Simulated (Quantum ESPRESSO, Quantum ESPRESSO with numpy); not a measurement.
# ZnCdS2: deformation potentials from strained cells, part 2 of 2

Aim: how do the band edges of ZnCdS2 move and split under small strains? The cell was relaxed beforehand at this level; its volume lies 8.6 % under that of the starting entry.

Quantum ESPRESSO 7.5; DFT LDA, scalar-relativistic, plane waves, GBRV ultrasoft pseudopotentials.

So far. Step 2 (Ground state): At this level the gap is 1.27 eV on the k-mesh of the self-consistent run, which can miss the band edges. Step 3 (Effective masses): The refined gap is 1.266 eV, within a few meV of the value on the ground-state mesh.

**8. Ground state of the strained cell: along z, +1 %**

A stretch along z gives the potentials and stresses for that axis.

The cell differs from the one that the last finished run ended in (a 3.846 → 3.885 Å, b 3.846 → 3.885 Å, c 6.397 → 6.526 Å).

Input file relax.in:

```
&control
   calculation = 'relax'
   prefix = 'x'
   outdir = './tmp'
   pseudo_dir = './pseudo'
   tprnfor = .true.
   tstress = .true.
   forc_conv_thr = 1.5d-04
   etot_conv_thr = 1.0d-06
   nstep = 40
/
&system
   ibrav = 0
   nat = 4
   ntyp = 3
   ecutwfc = 45.0
   ecutrho = 270.0
   occupations = 'fixed'
   nbnd = 24
/
&electrons
   conv_thr = 1.0d-10
   mixing_beta = 0.7
   electron_maxstep = 100
/
&ions
/
ATOMIC_SPECIES
 Zn     65.3800  Zn.upf
 Cd    112.4140  Cd.upf
 S      32.0600  S.upf
CELL_PARAMETERS angstrom
     3.884714198    0.000000000    0.000000000
    -1.942357099    3.364261182    0.000000000
     0.000000000    0.000000000    6.526005835
ATOMIC_POSITIONS crystal
 Zn     0.000000000   0.000000000   0.998975194
 Cd     0.333333333   0.666666667   0.508112944
 S      0.333333333   0.666666667   0.891995653
 S      0.000000000   0.000000000   0.352916208
K_POINTS automatic
 6 6 4 0 0 0
```

On the command line:

```bash
$ OMP_NUM_THREADS=1 mpirun -n 4 pw.x -nk 4 -in relax.in > relax.out
```

The program printed:

```text
[banner, memory and clock lines left out]
Program PWSCF v.7.5

     Message from routine setup:
     using ibrav=0 with symmetry is DISCOURAGED, use correct ibrav instead

     G-vector sticks info

     bravais-lattice index     =            0
     lattice parameter (alat)  =       7.3410  a.u.
     unit-cell volume          =     575.5630 (a.u.)^3
     number of atoms/cell      =            4
     number of atomic types    =            3
     number of electrons       =        44.00
[...]
bfgs converged in   7 scf cycles and   6 bfgs steps
     (criteria: energy <  1.0E-06 Ry, force <  1.5E-04 Ry/Bohr)

     End of BFGS Geometry Optimization

     Final energy             =    -624.1389774245 Ry

     File ./tmp/x.bfgs deleted, as requested
Begin final coordinates

ATOMIC_POSITIONS (crystal)
[...]
S                0.3333333330        0.6666666670        0.8908991348
S                0.0000000000        0.0000000000        0.3520791085
End final coordinates

     XML data file, charge density, pseudopotentials, collected wavefunctions
[key lines of the parts left out:]
!    total energy              =    -624.13897742 Ry
convergence has been achieved in   7 iterations
```

Elapsed: 50 s, on 4 MPI ranks of Intel Xeon Platinum 8488C (Sapphire Rapids), shared host; peak memory 0.14 GiB; 3.3 min of CPU time.

Step by step:

```tsv
step	energy less that of the first step (eV)	largest force (eV/Å)
1	0.0000	0.0837
2	-0.0004	0.0644
3	-0.0007	0.0430
4	-0.0009	0.0120
5	-0.0010	0.0050
6	-0.0010	0.0042
7	-0.0010	0.0026
```

The relaxed structure:

```cif
data_structure
_symmetry_space_group_name_H-M 'P 1'
_symmetry_Int_Tables_number 1
_cell_length_a 3.8847
_cell_length_b 3.8847
_cell_length_c 6.5260
_cell_angle_alpha 90.000
_cell_angle_beta 90.000
_cell_angle_gamma 120.000
_cell_volume 85.29
loop_
_atom_site_label
_atom_site_type_symbol
_atom_site_fract_x
_atom_site_fract_y
_atom_site_fract_z
_atom_site_occupancy
Zn1 Zn 0.00000 0.00000 0.00011 1
Cd2 Cd 0.33333 0.66667 0.50891 1
S3 S 0.33333 0.66667 0.89090 1
S4 S 0.00000 0.00000 0.35208 1
```

The relaxation ends 0.2 meV an atom lower, with a largest force of 0.0026 eV/Å.

**9. Strained cell: along z, +1 %**

Input file bands.in:

```
&control
  verbosity = 'high'
   calculation = 'bands'
   prefix = 'x'
   outdir = './tmp'
   pseudo_dir = './pseudo'
/
&system
  nbnd = 30
   ibrav = 0
   nat = 4
   ntyp = 3
   ecutwfc = 45.0
   ecutrho = 270.0
   occupations = 'fixed'
/
&electrons
  diago_full_acc = .true.
  diago_thr_init = 1.0d-9
   conv_thr = 1.0d-10
   mixing_beta = 0.7
   electron_maxstep = 100
/
ATOMIC_SPECIES
 Zn     65.3800  Zn.upf
 Cd    112.4140  Cd.upf
 S      32.0600  S.upf
CELL_PARAMETERS angstrom
     3.884714198    0.000000000    0.000000000
    -1.942357099    3.364261182    0.000000000
     0.000000000    0.000000000    6.526005835
ATOMIC_POSITIONS crystal
 Zn     0.000000000   0.000000000   1.000113655
 Cd     0.333333333   0.666666667   0.508908100
 S      0.333333333   0.666666667   0.890899135
 S      0.000000000   0.000000000   0.352079108
K_POINTS crystal
 2
   0.000000000  0.000000000  0.000000000 1
   0.000000000  0.000000000  0.000000000 1
```

On the command line:

```bash
$ OMP_NUM_THREADS=1 mpirun -n 4 pw.x -nk 4 -in bands.in > bands.out
```

The program printed:

```text
[banner, memory and clock lines left out]
Program PWSCF v.7.5

     Atomic positions and unit cell read from directory:
     ./tmp/x.save/

     Message from routine setup:
     using ibrav=0 with symmetry is DISCOURAGED, use correct ibrav instead

     Message from routine divide_et_impera:
     suboptimal parallelization: some nodes have no k-points

     G-vector sticks info

     bravais-lattice index     =            0
     lattice parameter (alat)  =       7.3410  a.u.
     unit-cell volume          =     575.5630 (a.u.)^3
     number of atoms/cell      =            4
[...]
-117.8444 -72.4787 -72.4766 -72.4766  -6.5985  -5.7879  -1.3905  -1.3905
    -1.1895  -0.9334  -0.9334  -0.0895  -0.0895   0.2829   0.3020   0.3020
     1.1202   5.4898   5.4898   6.2297   6.5749   6.5749   7.7818   9.4330
    12.5916  12.6020  12.6020  14.2319  14.2319  14.8051

          k = 0.0000 0.0000 0.0000 (  2961 PWs)   bands (ev):

  -117.8444 -72.4787 -72.4766 -72.4766  -6.5985  -5.7879  -1.3905  -1.3905
    -1.1895  -0.9334  -0.9334  -0.0895  -0.0895   0.2829   0.3020   0.3020
     1.1202   5.4898   5.4898   6.2297   6.5749   6.5749   7.7818   9.4330
    12.5916  12.6020  12.6020  14.2319  14.2319  14.8051

     XML data file, pseudopotentials, collected wavefunctions
```

Run time: 3.2 s. Hardware: 4 MPI ranks; peak memory 0.14 GiB.

From the highest filled level of the list; bands 1 to 22 are filled. Levels at the listed points:

```tsv
k1	k2	k3	band 20 (eV)	band 21 (eV)	band 22 (eV)	band 23 (eV)	band 24 (eV)	band 25 (eV)
0	0	0	-0.3452	0	0	1.207	2.858	6.017
0	0	0	-0.3452	0	0	1.207	2.858	6.017
```

**10. Ground state of the strained cell: along z, -1 %**

The same strain reversed: the difference of the two runs gives the linear term.

The cell differs from the one that the last finished run ended in (c 6.526 → 6.397 Å).

Edit relax.in of step 8 so:

```diff
@@ -34,3 +34,3 @@
     -1.942357099    3.364261182    0.000000000
-     0.000000000    0.000000000    6.526005835
+     0.000000000    0.000000000    6.396777997
 ATOMIC_POSITIONS crystal
```

On the command line:

```bash
$ OMP_NUM_THREADS=1 mpirun -n 4 pw.x -nk 4 -in relax.in > relax.out
```

The program printed:

```text
[banner, memory and clock lines left out]
Program PWSCF v.7.5

     Message from routine setup:
     using ibrav=0 with symmetry is DISCOURAGED, use correct ibrav instead

     G-vector sticks info

     bravais-lattice index     =            0
     lattice parameter (alat)  =       7.3410  a.u.
     unit-cell volume          =     564.1657 (a.u.)^3
     number of atoms/cell      =            4
     number of atomic types    =            3
     number of electrons       =        44.00
[...]
bfgs converged in   6 scf cycles and   5 bfgs steps
     (criteria: energy <  1.0E-06 Ry, force <  1.5E-04 Ry/Bohr)

     End of BFGS Geometry Optimization

     Final energy             =    -624.1387580338 Ry

     File ./tmp/x.bfgs deleted, as requested
Begin final coordinates

ATOMIC_POSITIONS (crystal)
[...]
S                0.3333333330        0.6666666670        0.8931507372
S                0.0000000000        0.0000000000        0.3538052403
End final coordinates

     XML data file, charge density, pseudopotentials, collected wavefunctions
[key lines of the parts left out:]
!    total energy              =    -624.13875803 Ry
convergence has been achieved in   7 iterations
```

Wall time 41 s (4 MPI ranks); peak memory 0.14 GiB; 2.7 min of CPU time.

The steps of the relaxation:

```tsv
step	energy less that of the first step (eV)	largest force (eV/Å)
1	0.0000	0.0981
2	-0.0006	0.0709
3	-0.0010	0.0419
4	-0.0012	0.0061
5	-0.0012	0.0053
6	-0.0012	0.0034
```

Final coordinates:

```cif
data_structure
_symmetry_space_group_name_H-M 'P 1'
_symmetry_Int_Tables_number 1
_cell_length_a 3.8847
_cell_length_b 3.8847
_cell_length_c 6.3968
_cell_angle_alpha 90.000
_cell_angle_beta 90.000
_cell_angle_gamma 120.000
_cell_volume 83.60
loop_
_atom_site_label
_atom_site_type_symbol
_atom_site_fract_x
_atom_site_fract_y
_atom_site_fract_z
_atom_site_occupancy
Zn1 Zn 0.00000 0.00000 0.99779 1
Cd2 Cd 0.33333 0.66667 0.50725 1
S3 S 0.33333 0.66667 0.89315 1
S4 S 0.00000 0.00000 0.35381 1
```

The relaxation ends 0.3 meV an atom lower, with a largest force of 0.0034 eV/Å.

**11. Strained cell: along z, -1 %**

Edit bands.in of step 9 so:

```diff
@@ -30,8 +30,8 @@
     -1.942357099    3.364261182    0.000000000
-     0.000000000    0.000000000    6.526005835
+     0.000000000    0.000000000    6.396777997
 ATOMIC_POSITIONS crystal
- Zn     0.000000000   0.000000000   1.000113655
- Cd     0.333333333   0.666666667   0.508908100
- S      0.333333333   0.666666667   0.890899135
- S      0.000000000   0.000000000   0.352079108
+ Zn     0.000000000   0.000000000   0.997791822
+ Cd     0.333333333   0.666666667   0.507252199
+ S      0.333333333   0.666666667   0.893150737
+ S      0.000000000   0.000000000   0.353805240
 K_POINTS crystal
```

On the command line:

```bash
$ OMP_NUM_THREADS=1 mpirun -n 4 pw.x -nk 4 -in bands.in > bands.out
```

The program printed:

```text
[banner, memory and clock lines left out]
Program PWSCF v.7.5

     Atomic positions and unit cell read from directory:
     ./tmp/x.save/

     Message from routine setup:
     using ibrav=0 with symmetry is DISCOURAGED, use correct ibrav instead

     Message from routine divide_et_impera:
     suboptimal parallelization: some nodes have no k-points

     G-vector sticks info

     bravais-lattice index     =            0
     lattice parameter (alat)  =       7.3410  a.u.
     unit-cell volume          =     564.1657 (a.u.)^3
     number of atoms/cell      =            4
[...]
-117.6226 -72.2566 -72.2550 -72.2550  -6.4592  -5.5970  -1.1926  -1.1926
    -0.9607  -0.7056  -0.7056   0.1072   0.1072   0.5194   0.5194   0.5287
     1.3213   5.6772   5.6772   6.5626   6.8309   6.8309   8.1518   9.6108
    12.7784  12.7784  13.0128  14.4573  14.4573  15.3106

          k = 0.0000 0.0000 0.0000 (  2875 PWs)   bands (ev):

  -117.6226 -72.2566 -72.2550 -72.2550  -6.4592  -5.5970  -1.1926  -1.1926
    -0.9607  -0.7056  -0.7056   0.1072   0.1072   0.5194   0.5194   0.5287
     1.3213   5.6772   5.6772   6.5626   6.8309   6.8309   8.1518   9.6108
    12.7784  12.7784  13.0128  14.4573  14.4573  15.3106

     XML data file, pseudopotentials, collected wavefunctions
```

Wall time 3.1 s (4 MPI ranks); peak memory 0.14 GiB.

From the highest filled level of the list; bands 1 to 22 are filled. Levels at the listed points:

```tsv
k1	k2	k3	band 20 (eV)	band 21 (eV)	band 22 (eV)	band 23 (eV)	band 24 (eV)	band 25 (eV)
0	0	0	-0.2683	0	0	1.321	2.78	5.948
0	0	0	-0.2683	0	0	1.321	2.78	5.948
```

**12. Deformation potentials**

Levels of different cells share no zero. Differences between bands need none; single edges are taken against the potential at the nuclei and a deep semicore band.

This step: DFT LDA, scalar-relativistic, plane waves, GBRV ultrasoft pseudopotentials (Quantum ESPRESSO with numpy post-processing).

This step gave:

| Quantity | Value |
| --- | --- |
| modulus for uniform scaling (Voigt) | 75.5 GPa |
| conduction volume potential | -6.134 eV, from the deepest semicore band |
| valence volume potential | -3.435 eV, from the deepest semicore band |
| bulk modulus | 74.5 GPa |
| volume deformation potential of the gap | -2.699 eV, dE_gap/dlnV |
| pressure coefficient of the gap | 30.4 meV/GPa |

Central differences at +-0.01; hydro per unit volume strain; mean over a degenerate set; potential at the nuclei: smooth potential under a Gaussian of 0.2 Å, mean over atoms; neither reference gives absolute potentials. Deformation, by row:

```tsv
strain	band	point	kx (Å⁻¹)	ky (Å⁻¹)	kz (Å⁻¹)	dE/d(strain), from the electrostatic potential at the nuclei (eV)	the same from the deepest semicore band (eV)	lowest branch less the mean (eV)	highest branch less the mean (eV)
hydro	conduction	Γ	0	0	0	-5.29	-6.134	-	-
hydro	valence	Γ	0	0	0	-2.591	-3.435	0	0
zz	conduction	Γ	0	0	0	-6.53	-7.416	-	-
zz	valence	Γ	0	0	0	-0.824	-1.71	0	0
```

One per cent more volume, by uniform scaling, moves the gap of 1.27 eV by -27 meV.

**13. Ground state of the strained cell: along x, +1 %**

A run of this session that gave no result, listed at the end.

This step: DFT LDA, scalar-relativistic, plane waves, GBRV ultrasoft pseudopotentials (Quantum ESPRESSO 7.5).

The cell differs from the one that the last finished run ended in (a 3.885 → 3.924 Å, b 3.885 → 3.894 Å, c 6.397 → 6.461 Å, γ 120.0 → 120.2°).

Edit relax.in of step 10 so:

```diff
@@ -32,5 +32,5 @@
 CELL_PARAMETERS angstrom
-     3.884714198    0.000000000    0.000000000
-    -1.942357099    3.364261182    0.000000000
-     0.000000000    0.000000000    6.396777997
+     3.923561340    0.000000000    0.000000000
+    -1.961780670    3.364261182    0.000000000
+     0.000000000    0.000000000    6.461391916
 ATOMIC_POSITIONS crystal
```

On the command line:

```bash
$ OMP_NUM_THREADS=1 mpirun -n 4 pw.x -nk 4 -in relax.in > relax.out
```

The program printed:

```text
[banner, memory and clock lines left out]
Program PWSCF v.7.5

     Message from routine setup:
     using ibrav=0 with symmetry is DISCOURAGED, use correct ibrav instead

     G-vector sticks info

     bravais-lattice index     =            0
     lattice parameter (alat)  =       7.4145  a.u.
     unit-cell volume          =     575.5630 (a.u.)^3
     number of atoms/cell      =            4
     number of atomic types    =            3
     number of electrons       =        44.00
     number of Kohn-Sham states=           24
     kinetic-energy cutoff     =      45.0000  Ry
     charge density cutoff     =     270.0000  Ry
     scf convergence threshold =      1.0E-10
     mixing beta               =       0.7000
     number of iterations used =            8  plain     mixing
     energy convergence thresh.=      1.0E-06
     force convergence thresh. =      1.5E-04
     Exchange-correlation=  SLA  PZ   NOGX NOGC
                           (   1   1   0   0   0   0   0)
     nstep                     =           40

     celldm(1)=   7.414456  celldm(2)=   0.000000  celldm(3)=   0.000000
     celldm(4)=   0.000000  celldm(5)=   0.000000  celldm(6)=   0.000000

     crystal axes: (cart. coord. in units of alat)
               a(1) = (   1.000000   0.000000   0.000000 )
               a(2) = (  -0.500000   0.857451   0.000000 )
               a(3) = (   0.000000   0.000000   1.646818 )

     reciprocal axes: (cart. coord. in units 2 pi/alat)
               b(1) = (  1.000000  0.583124 -0.000000 )
               b(2) = (  0.000000  1.166248  0.000000 )
               b(3) = (  0.000000 -0.000000  0.607232 )

     PseudoPot. # 1 for Zn read from file:
     ./pseudo/Zn.upf
     Pseudo is Ultrasoft, Zval = 20.0
     Using radial grid of  943 points,  6 beta functions with:
                l(1) =   0
                l(2) =   0
                l(3) =   1
[...]
Q(r) pseudized with  8 coefficients,  rinner =    1.100   1.100   1.100
                                                       1.100   1.100

     PseudoPot. # 2 for Cd read from file:
     ./pseudo/Cd.upf
     Pseudo is Ultrasoft + core correction, Zval = 12.0
     Using radial grid of  889 points,  6 beta functions with:
[...]
Q(r) pseudized with  6 coefficients,  rinner =    1.000   1.000   1.000
                                                       1.000   1.000

     PseudoPot. # 3 for S  read from file:
     ./pseudo/S.upf
     Pseudo is Ultrasoft + core correction, Zval =  6.0
     Using radial grid of  907 points,  6 beta functions with:
[...]
l(5) =   2
                l(6) =   2
     Q(r) pseudized with  8 coefficients,  rinner =    1.300   1.300   1.300
                                                       1.300   1.300

[...]
k = 0.0000-0.5831 0.0000 (  2942 PWs)   bands (ev):

[...]
k = 0.0000-0.5831 0.1518 (  2940 PWs)   bands (ev):

[...]
k = 0.0000-0.5831-0.3036 (  2944 PWs)   bands (ev):

[...]
k = 0.3333 0.0000 0.0000 (  2936 PWs)   bands (ev):

[...]
k = 0.3333 0.0000 0.1518 (  2937 PWs)   bands (ev):

[...]
k =-0.5000-0.2916-0.3036 (  2932 PWs)   bands (ev):

[...]
k =-0.5000-0.0972 0.0000 (  2935 PWs)   bands (ev):

[...]
k =-0.5000-0.0972 0.1518 (  2937 PWs)   bands (ev):

[...]
k =-0.5000-0.0972-0.3036 (  2942 PWs)   bands (ev):

[...]
k = 0.0000 0.1944-0.1518 (  2921 PWs)   bands (ev):

[...]
k = 0.0000 0.3887-0.1518 (  2937 PWs)   bands (ev):

[...]
k =-0.3333 0.1944-0.1518 (  2936 PWs)   bands (ev):

[...]
k =-0.3333 0.3887-0.1518 (  2939 PWs)   bands (ev):

[...]
k = 0.5000-0.0972-0.1518 (  2937 PWs)   bands (ev):

[...]
-1.0060  -0.8924  -0.7207   0.0585   0.1071   0.1959   0.3212   0.4740
     1.6120   2.4490   3.5837   4.0740   4.8385   5.1781  10.1160  11.2468

     highest occupied, lowest unoccupied level (ev):     6.5681    7.8024

!    total energy              =    -624.13906049 Ry
     estimated scf accuracy    <          3.3E-13 Ry

     The total energy is the sum of the following terms:
     one-electron contribution =    -518.63889288 Ry
     hartree contribution      =     279.56373970 Ry
     xc contribution           =     -97.43515064 Ry
     ewald contribution        =    -287.62875666 Ry

     convergence has been achieved in   1 iterations

     negative rho (up, down):  2.004E-02 0.000E+00

     Forces acting on atoms (cartesian axes, Ry/au):

[...]
atom    3 type  3   force =     0.00000000   -0.00002205    0.00005141
     atom    4 type  3   force =     0.00000000   -0.00010963    0.00002037

     Total force =     0.000287     Total SCF correction =     0.000004

     Computing stress (Cartesian axis) and pressure

     negative rho (up, down):  2.004E-02 0.000E+00
          total   stress  (Ry/bohr**3)                   (kbar)     P=       -5.70
[...]
0.00000000  -0.00002820  -0.00000027            0.00       -4.15       -0.04
   0.00000000  -0.00000027  -0.00002741            0.00       -0.04       -4.03

     Message from routine bfgs:
     history already reset at previous step: exiting
     Energy error            =      2.4E-07 Ry
     Gradient error          =      2.0E-04 Ry/Bohr

     bfgs failed after  16 scf cycles and  11 bfgs steps, convergence not achieved
     (criteria: energy <  1.0E-06 Ry, force <  1.5E-04 Ry/Bohr)

     End of BFGS Geometry Optimization

     Final energy             =    -624.1390604879 Ry

     File ./tmp/x.bfgs deleted, as requested
Begin final coordinates

ATOMIC_POSITIONS (crystal)
[...]
S                0.3342198835        0.6684397680        0.8922510454
S               -0.0011987793       -0.0023975586        0.3536503885
End final coordinates

     XML data file, charge density, pseudopotentials, collected wavefunctions
```

The job ended after 2.7 min (4 MPI ranks; peak memory 0.14 GiB).

The run stopped before the relaxation met all its tests.

**14. Summary of results**

| Quantity | Value |
| --- | --- |
| modulus for uniform scaling (Voigt) | 75.5 GPa |
| conduction volume potential | -6.134 eV, from the deepest semicore band |
| valence volume potential | -3.435 eV, from the deepest semicore band |
| bulk modulus | 74.5 GPa |
| volume deformation potential of the gap | -2.699 eV, dE_gap/dlnV |
| pressure coefficient of the gap | 30.4 meV/GPa |

What this shows: The gap changes by -2.70 eV per unit of uniform volume strain, and by 30 meV per GPa of hydrostatic pressure. Uniform shrinking of the cell opens the gap. Pressure strains the axes unevenly, so the pressure coefficient follows from the strain along each axis and is not the volume potential over the bulk modulus. Differences between bands need no reference. Shifts of a single edge depend on the reference, and neither one used here is absolute. Spin–orbit coupling is left out, which can shift and split bands of the heavier elements. Below cubic symmetry pressure strains the axes unequally, so the pressure coefficient is built from the potentials along the axes and differs from −a/B.

[Launcher and loader lines and one remark on files are left out of these logs.]

[Logs are printed without paths, hosts, clocks, repeated set-up lines and the standing remarks that a program may print on its own settings, such as how far it seeks lower states.]

[Hosts, paths, dates, database ids (printed as entryN), source tags and the programs' standing remarks are cut or masked in the printed files.]
